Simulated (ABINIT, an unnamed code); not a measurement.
# Quasiparticle gap of BN (P6_3/mmc) in ABINIT, part 3 of 3

Aim: the G0W0 gap of BN (P6_3/mmc) on PBE, step by step.

ABINIT 10.8.3; PBE and many-body steps on it, plane waves. Known limits of the many-body steps: not at the basis limit; coarse k mesh.

So far. Step 4 (Empty states on the mesh, 6×6×4 mesh, 340 bands): On this mesh the gap is 4.314 eV. Step 5 (Screening, 6×6×4 mesh, 332 bands, screening to 326.5 eV): Local fields lower ε∞ by 7 %. On a Γ-centred mesh this coarse the value itself is usually too large, while a short band sum pulls it down.

## (6) Self-energy, 6×6×4 mesh, 332 bands, screening to 326.5 eV

The self-energy is evaluated for the states that the input lists, and the levels follow from it, in one-shot runs by the linearised quasiparticle equation.

This step: G0W0 on PBE, plane waves, norm-conserving pseudopotentials.

run.abi

```
acell 3*1.0 Angstrom
rprim 
  2.503989999987 0.000000000003 0.000000000000
  -1.251994999996 2.168518950810 0.000000000000
  0.000000000000 0.000000000000 6.661200000000
ntypat 2
znucl 5 7
natom 4
typat 1 1 2 2
xred 
  0.333333333333 0.666666666667 0.250000000000
  0.666666666667 0.333333333333 0.750000000000
  0.333333333333 0.666666666667 0.750000000000
  0.666666666667 0.333333333333 0.250000000000
pp_dirpath "pseudos"
pseudos "B.upf, N.upf"
ecut 36
ngkpt 6 6 4
nshiftk 1
shiftk 0 0 0
kptopt 1
chksymbreak 0
istwfk *1
occopt 1
irdwfk 1
optdriver 4
nband 332
gwcalctyp 0
ecutsigx 36
symsigma 1
nkptgw 3
kptgw 
  0.3333333333 0.3333333333 0.5000000000
  0.5000000000 0.0000000000 0.0000000000
  0.0000000000 0.0000000000 0.0000000000
bdgw 
  7 10
  7 10
  7 10
ecuteps 12
irdscr 1
ppmodel 1
indata_prefix "in"
outdata_prefix "out"
tmpdata_prefix "tmp"
```

Launch:

```bash
> OMP_NUM_THREADS=1 mpirun -n 8 abinit run.abi > log
```

Numbers of over 12 decimals in the logs are rounded to 6 here.

The program printed:

```text
.Version 10.8.3 of ABINIT. v10.8.2 released Aug 2026.

 Symmetries : space group P6_3/m m c (#194); Bravais hP (primitive hexag.)
[... echo of the input left out ...]
== DATASET  1 ==================================================================
-   mpi_nproc: 8, omp_nthreads: 1 (-1 if OMP is not activated)

--- !DatasetInfo
iteration_state: {dtset: 1, }
dimensions: {natom: 4, nkpt: 21, mband: 332, nsppol: 1, nspinor: 1, nspden: 1, mpw: 2542, }
cutoff_energies: {ecut:  36.0, pawecutdg:  -1.0, }
electrons: {nelect:   1.60000000E+01, charge:   0.00000000E+00, occopt:   1.00000000E+00, tsmear:   1.00000000E-02, }

 SIGMA: Calculation of the GW corrections

 Based on a program developped by R.W. Godby, V. Olevano, G. Onida, and L. Reining.
 Incorporated in ABINIT by V. Olevano, G.-M. Rignanese, and M. Torrent.
.Using double precision arithmetic ; gwpc =  8

[... cell and pseudopotentials left out ...]
--------------------------------------------------------------------------------

 ==== K-mesh for the wavefunctions ====
 Number of points in the irreducible wedge :    21
[... list of points left out ...]
 Together with 24 symmetry operations and time-reversal symmetry
 yields   144 points in the full Brillouin Zone.

 ==== Q-mesh for screening function ====
 Number of points in the irreducible wedge :    21
[... list of points left out ...]
 Together with 24 symmetry operations and time-reversal symmetry
 yields   144 points in the full Brillouin Zone.

 vcoul_init : cutoff-mode = AUXILIARY_FUNCTION
 q-points for optical limit:   1
     1)      0.000010    0.000020    0.000030
 setmesh: FFT mesh size selected  =    24x   24x   72
          total number of points  =        41472

 Number of electrons calculated from density =   16.0000; Expected =   16.0000
 average of density, n =  0.065550
 r_s =    1.5386
 omega_plasma =   24.6969 [eV]

 === KS Band Gaps ===
  >>>> For spin  1
   Minimum direct gap =   4.6696 [eV], located at k-point      :   0.3333  0.3333  0.5000
   Fundamental gap    =   4.3142 [eV], Top of valence bands at :   0.3333  0.3333  0.5000
                                       Bottom of conduction at :   0.5000  0.0000  0.0000
 SIGMA fundamental parameters:
 PLASMON POLE MODEL  1
 number of plane-waves for SigmaX                 2481
 number of plane-waves for SigmaC and W            499
 number of plane-waves for wavefunctions          2481
 number of bands                                   332
 number of independent spin polarizations            1
 number of spinorial components                      1
 number of k-points in IBZ                          21
 number of q-points in IBZ                          21
 number of symmetry operations                      24
 number of k-points in BZ                          144
 number of q-points in BZ                          144
 number of frequencies for dSigma/dE                 9
 frequency step for dSigma/dE [eV]                0.25
 number of omega for Sigma on real axis              0
 max omega for Sigma on real axis  [eV]           0.00
 zcut for avoiding poles [eV]                     0.10

 EPSILON^-1 parameters (SCR file):
 dimension of the eps^-1 matrix on file            499
 dimension of the eps^-1 matrix used               499
 number of plane-waves for wavefunctions          2481
 number of bands                                   332
 number of q-points in IBZ                          21
 number of frequencies                               2
 number of real frequencies                          1
 number of imag frequencies                          1

 matrix elements of self-energy operator (all in [eV])

 Perturbative Calculation

--- !SelfEnergy_ee
iteration_state: {dtset: 1, }
kpoint     : [   0.333,    0.333,    0.500, ]
spin       : 1
KS_gap     :    4.670
QP_gap     :    6.370
Delta_QP_KS:    1.701
data: !SigmaeeData |
     Band     E0 <VxcDFT>   SigX SigC(E0)      Z dSigC/dE  Sig(E)    E-E0       E
        7   2.782 -16.630 -19.896   2.090   0.802  -0.247 -17.572  -0.942   1.840
        8   2.782 -16.630 -19.896   2.090   0.802  -0.247 -17.572  -0.942   1.840
        9   7.451 -10.920  -5.627  -4.381   0.832  -0.202 -10.161   0.759   8.210
       10   7.451 -10.920  -5.627  -4.381   0.832  -0.202 -10.161   0.759   8.210

--- !SelfEnergy_ee
iteration_state: {dtset: 1, }
kpoint     : [   0.500,    0.000,    0.000, ]
spin       : 1
KS_gap     :    4.750
QP_gap     :    6.400
Delta_QP_KS:    1.650
data: !SigmaeeData |
     Band     E0 <VxcDFT>   SigX SigC(E0)      Z dSigC/dE  Sig(E)    E-E0       E
        7   1.355 -14.859 -18.586   2.278   0.802  -0.246 -16.022  -1.163   0.192
        8   2.345 -16.389 -19.872   2.233   0.800  -0.250 -17.389  -1.000   1.346
        9   7.096 -10.292  -5.356  -4.161   0.839  -0.192  -9.642   0.650   7.746
       10   8.440 -12.487  -6.975  -4.395   0.824  -0.214 -11.567   0.920   9.360

--- !SelfEnergy_ee
iteration_state: {dtset: 1, }
kpoint     : [   0.000,    0.000,    0.000, ]
spin       : 1
KS_gap     :    6.581
QP_gap     :    8.046
Delta_QP_KS:    1.465
data: !SigmaeeData |
     Band     E0 <VxcDFT>   SigX SigC(E0)      Z dSigC/dE  Sig(E)    E-E0       E
        7   1.476 -18.428 -22.714   2.755   0.809  -0.236 -19.667  -1.239   0.237
        8   1.476 -18.428 -22.714   2.755   0.809  -0.236 -19.667  -1.239   0.237
        9   8.056  -8.607  -4.485  -3.857   0.853  -0.172  -8.381   0.226   8.283
       10  13.045 -13.671  -7.109  -5.167   0.798  -0.253 -12.557   1.113  14.158

== END DATASET(S) ==============================================================
================================================================================

 -outvars: echo values of variables after computation  --------
           etotal      0.0000000000E+00
            nband         332
             nkpt          21
          spgroup         194
 [... the other variables as echoed above ...]

 Calculation completed.
```

This step gave:

```
G0W0 gap on the points computed              : 5.906 eV
starting gap on the mesh                     : 4.314 eV
k of the valence top                         : 0.3333, 0.3333, 0.5
k of the conduction bottom                   : 0.5, 0, 0
Z at the valence top                         : 0.802
Z at the conduction bottom                   : 0.839
least direct G0W0 gap on the computed points : 6.370 eV
```

The gap on the mesh goes from 4.31 eV to 5.91 eV, a correction of +1.59 eV. The start differs from the 4.43 eV found before because the two sample other k points.

Limits: finite bands, cutoff and mesh; coarse k mesh. v1 is the top filled band, c1 the lowest empty one. The levels before and after the correction (eV, zero at the valence-band top of each column):

```
           conduction bottom  valence top
Kohn-Sham               4.31         0.00
     G0W0               5.91         0.00
```

```
                             level  energy (eV)
Kohn-Sham  (0.333 0.333 0.5) v2-v1        0.000
Kohn-Sham  (0.333 0.333 0.5) c1-c2        4.670
Kohn-Sham             (0.5 0 0) v2       -1.427
Kohn-Sham             (0.5 0 0) v1       -0.436
Kohn-Sham             (0.5 0 0) c1        4.314
Kohn-Sham             (0.5 0 0) c2        5.659
     G0W0  (0.333 0.333 0.5) v2-v1        0.000
     G0W0  (0.333 0.333 0.5) c1-c2        6.370
     G0W0             (0.5 0 0) v2       -1.648
     G0W0             (0.5 0 0) v1       -0.494
     G0W0             (0.5 0 0) c1        5.906
     G0W0             (0.5 0 0) c2        7.520
```

## (8) Results

```
PBE gap                              : 4.29 eV, indirect
G0W0 gap on the mesh                 : 5.91 eV
G0W0 gap over the zone (rigid shift) : 5.88 eV
GW settings                          : 6×6×4 mesh, 332 bands, screening to 326.5 eV, Godby-Needs plasmon pole
known limits                         : not at the basis limit; coarse k mesh
```

What this shows: G0W0 moves the gap on the mesh from 4.31 eV to 5.91 eV (+1.59 eV), with Z of 0.80 and 0.84 at the edges. The mesh misses the band edges by 0.02 eV in all; a rigid shift gives 5.88 eV for the zone. Local fields lower the RPA ε∞ on this mesh from 4.55 to 4.22; a Γ-centred mesh this coarse tends to raise both, most where the direct gap is narrow, while a short band sum lowers them. Only 3 of the mesh's irreducible points were corrected, so a valley elsewhere could overtake. The dearest step here is «screening». Against experiment, by G0W0@PBE: the gap of 5.88 eV lies −0.10 eV from the measured 5.98 eV (exciton, quoted 2008). An exciton line or allowed optical edge lies below the quasiparticle gap by the binding energy; a forbidden edge can push the onset above it. The calculation has static nuclei and no excitons; a measured gap holds zero-point and thermal motion, which mostly lowers it. Bands and cutoff are finite, so the gap is not at the basis limit. The miss can reach some tenths of an eV and take either sign; the mesh is an error of its own. In the G0W0 run levels were corrected at 3 k points alone, so a gap called «on the mesh» is the least over those, and an edge elsewhere would be missed. The 6×6×4 mesh is coarse for this cell, which bears on the long-range parts of exchange and screening.

[Paths, hosts, dates, memory and timing lines, banners, echoed tables and standing remarks are left out of the program output.]

[Logs are printed without paths, hosts, clocks, repeated set-up lines and the standing remarks that a program may print on its own settings, such as how far it seeks lower states.]

[Runs of the session that timed out or met a known fault of the program may be left out.]

[Hosts, paths, dates, database ids (printed as entryN), source tags and the programs' standing remarks are cut or masked in the printed files.]

[G0W0 gaps are taken among the corrected bands and points alone; a level outside them can change the order at an edge.]

[Where the unnamed code stands beside ABINIT at settings called matched, ABINIT's density can come from a denser mesh and the files from another edition; pairs whose starting gaps differed by over 0.03 eV were left out, so agreement reads better than it is.]
